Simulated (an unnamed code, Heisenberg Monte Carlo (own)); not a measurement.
# From J_ij to an ordering temperature, by hand: MnGa2S4

Given the computed couplings of MnGa2S4, work out by hand what they imply, and check the program's own numbers.

Main program and level: unnamed code; PBEsol with U = 2.4 eV on Mn d; plane-wave spin-polarised DFT, collinear, default PAW files, exchange couplings from one run's states.

In doubt: couplings from runs with rigid moments are approximate, which bears on exchange couplings and what follows from them.

## (1) The structure

Symmetry: Pm, No. 6, monoclinic system. Conventional cell: a = 6.237 Å, b = 3.710 Å, c = 6.778 Å, α = 90.00°, β = 90.33°, γ = 90.00°. Nearest to Mn lie 4 S at 2.39 to 2.45 Å. Ga has 4 S at 2.21 to 2.42 Å nearest. Ga has 4 S at 2.22 to 2.40 Å nearest. Nearest to S lie 2 Ga at 2.34 Å and 1 Mn at 2.39 Å. S has 2 Ga at 2.34 Å and 1 Mn at 2.39 Å nearest. S has 2 Ga at 2.40 to 2.42 Å and 2 Mn at 2.45 Å nearest. Farther neighbours and most contacts between anions are not listed.

## (2) Given

File input.yaml:

```yaml
crystal:
  lattice:
    - [6.237038, 0.0, 0.0]
    - [0.0, 7.419134, 0.0]
    - [-0.039291, 0.0, 6.778263]
  atoms:
    - { symbol: Mn, position: [0.367017, 0.0, 0.65251], spin: 4.2 }
    - { symbol: Mn, position: [0.367017, 0.5, 0.65251], spin: -4.2 }
    - { symbol: Ga, position: [0.901603, 0.25, 0.851202] }
    - { symbol: Ga, position: [0.901603, 0.75, 0.851202] }
    - { symbol: Ga, position: [0.354356, 0.25, 0.168727] }
    - { symbol: Ga, position: [0.354356, 0.75, 0.168727] }
    - { symbol: S, position: [0.983447, 0.0, 0.656303] }
    - { symbol: S, position: [0.983447, 0.5, 0.656303] }
    - { symbol: S, position: [0.507831, 0.0, 0.324593] }
    - { symbol: S, position: [0.507831, 0.5, 0.324593] }
    - { symbol: S, position: [0.512963, 0.25, 0.846913] }
    - { symbol: S, position: [0.512963, 0.75, 0.846913] }
    - { symbol: S, position: [0.997783, 0.25, 0.165751] }
    - { symbol: S, position: [0.997783, 0.75, 0.165751] }
magnetization:
  spin_polarized: true
kpoints:
  mp_grid: { grid: [6, 4, 6] }
  band_path:
    path:
      - [0.0, 0.0, 0.0]
      - [0.0, 0.5, 0.0]
      - [0.0, 0.5, 0.5]
      - [0.0, 0.0, 0.5]
      - [0.0, 0.0, 0.0]
      - [-0.5, 0.0, 0.5]
      - [-0.5, 0.5, 0.5]
    npoints: 11
hamiltonian:
  xc: pbesol
  hubbard:
    sites: [{ species: Mn, l: d, u_eff: 2.4, starting_ns: occupation_matrices }]
    projectors: ortho-atomic
scf:
  occupations: { method: fermi_dirac, width: 0.1 }
  lower_state_search: "off"
output:
  write_bands: true
  eigenstates:
    nscf_kmesh: { grid: [6, 5, 6] }
    top_band: c130
    exchange_couplings: { magnetic: [{ species: Mn }], moments: rigid }
checkpoint:
  read: ground.run
```

On the command line:

```console
$ dft run input.yaml --threads 4 --pin off --max-ram 8192MiB --backend cpu --events-out ev --progress --plain --runs-dir out
```

Numbers of over 12 decimals in the logs are rounded to 6 here.

The log of the run:

```text
[...]
k-point 0 ↑: bands = [... 61 lower, 4.4059, 4.6840, 4.8406, 5.7603, 6.7627, 7.3046, 7.8424, 7.8744, ... 15 higher]
  k-point 1 ↑: bands = [... 61 lower, 4.3981, 4.4979, 4.7796, 5.7461, 6.9801, 7.4506, 7.6910, 7.8732, ... 15 higher]
  k-point 2 ↑: bands = [... 61 lower, 4.4103, 4.5438, 4.6920, 5.7167, 7.3091, 7.3317, 7.6660, 7.9136, ... 15 higher]
  k-point 59 ↓: bands = [... 61 lower, 4.0776, 4.1905, 4.8580, 4.9683, 7.4429, 7.5490, 7.5789, 7.7597, ... 15 higher]
Occupation matrices written to <dir>
[key lines of the parts left out:]
SCF converged after 12 iterations
Magnetization: -0.0000 μB (65.0000 up, 65.0000 down)
Free energy (F): -29796.479193 eV
Fermi energy:    6.367951 eV
```

Elapsed: 8.7 min, on 4 threads of Arm Neoverse V2, shared host; peak memory 4.9 GiB.

This run about the antiferromagnetic state, at rigid moments, gave the couplings below. The convention is E = −Σ J_ij e_i·e_j over ordered pairs of unit vectors, so every pair counts twice and J > 0 favours parallel moments. The Mn atoms that carry the moments see the same couplings, so one of them stands for all; s is +1 for neighbours whose moment is parallel in this state and −1 for opposed ones.

| distance (Å) | neighbours z | s | J (meV) |
| --- | --- | --- | --- |
| 3.71 | 2 | -1 | -13.2 |
| 6.24 | 2 | +1 | -0.485 |
| 6.78 | 2 | +1 | -0.32 |
| 7.26 | 4 | -1 | -0.459 |
| 7.42 | 2 | +1 | -0.0735 |
| 7.73 | 4 | -1 | -0.494 |

Shells beyond 7.73 Å are left out: from this cut on the running sum stays, over the next shells, within 2.5 % of the sum out to 11.8 Å, so closeness to the program's value is partly built in; the exercise shows the formula.

## (3) Mean-field temperature

Replace the neighbours of one spin by their thermal mean, ⟨e_j⟩ = s_j m ẑ. Since each pair enters the energy twice, the spin feels E = −h e_z with h = 2 J₀ m and J₀ = Σ z s J. A classical unit vector in this field has m = L(h/k_BT), and the Langevin function starts as L(x) ≈ x/3. A solution with m ≠ 0 first appears where 2 J₀/(3 k_BT) = 1.

| distance (Å) | z × s × J | term (meV) | running J₀ (meV) | 2 J₀/3k_B (K) |
| --- | --- | --- | --- | --- |
| 3.71 | 2 × (-1) × (-13.2) | 26.4 | 26.4 | 204 |
| 6.24 | 2 × (+1) × (-0.485) | -0.97 | 25.4 | 197 |
| 6.78 | 2 × (+1) × (-0.32) | -0.64 | 24.8 | 192 |
| 7.26 | 4 × (-1) × (-0.459) | 1.84 | 26.6 | 206 |
| 7.42 | 2 × (+1) × (-0.0735) | -0.147 | 26.5 | 205 |
| 7.73 | 4 × (-1) × (-0.494) | 1.98 | 28.5 | 220 |

With k_B = 0.08617 meV/K: T = 2 × 28.45 / (3 × 0.08617) = 220 K. The program, summing all shells, gives 220 K.

## (4) Energies of other orders

The energy of a collinear order is −Σ z s J a spin, with the signs s of that order. Summed by program over every pair out to 11.8 Å, against the free energies of self-consistent runs at a smearing of 0.1 eV (meV a magnetic atom, above «antiferro q=(0,1/2,0) +−»; q in fractions of the reciprocal vectors of the smallest cell):

| typed order | from the couplings | self-consistent | largest moment (μB) |
| --- | --- | --- | --- |
| antiferro q=(1/2,1/2,0) +− | 1.64 | 1.34 | 4.16 |
| antiferro q=(1/2,0,0) +− | 54.4 | 53.2 | 4.19 |
| ferro + | 60.7 | 58.7 | 4.19 |

## (5) Summary of results

```
J₀ from the table                     : 28.5 meV
mean-field temperature by hand        : 220 K
mean-field temperature of the program : 220 K
```

In words: The table gives J₀ = 28.5 meV and a mean-field temperature of 220 K, 0.087 % from the program's value. Summed by distance, the neighbours at 3.71 Å support the order most, with 26.4 meV. The negative terms, 3 of 6, work against the order and lower J₀ by 1.76 meV together. The couplings miss the energies of the other orders by up to 23 %; leaving out the last 1 Å of pairs moves the sums by up to 0.0856 meV. Fluctuations lower the estimate: 65.7 K by Tyablikov and 73.9 K by Monte Carlo (own code), smoothed heat-capacity peak, against 220 K in mean field.

**Limits.** In sibling runs with other settings (the functional; 2 of 2 at rigid moments) the mean-field temperature, where this order stays the lowest by its couplings, runs from 220 to 230 K. This exercise is set only for crystals whose listed pairs give the program's mean-field value within 4 %, so that agreement is no test of the method. Temperatures are for classical spins of fixed length. Couplings at rigid moments can miss size and sign. The cell is a computed entry of a database, at its computed volume; whether it is the phase that this substance takes at low temperature was not checked, so the results belong to this structure alone. The program's own search for lower states was off in the run that this rests on.

[Logs and program files are shortened in this print: banners, set-up blocks, solver, clock and traceback lines can be left out without a mark of their own.]

[Logs are printed without paths, hosts, clocks, repeated set-up lines and the standing remarks that a program may print on its own settings, such as how far it seeks lower states.]

[Hosts, paths, dates, database ids (printed as entryN), source tags and the programs' standing remarks are cut or masked in the printed files.]

[Where a cell is said to come from a database of computed structures, the database is the Materials Project.]
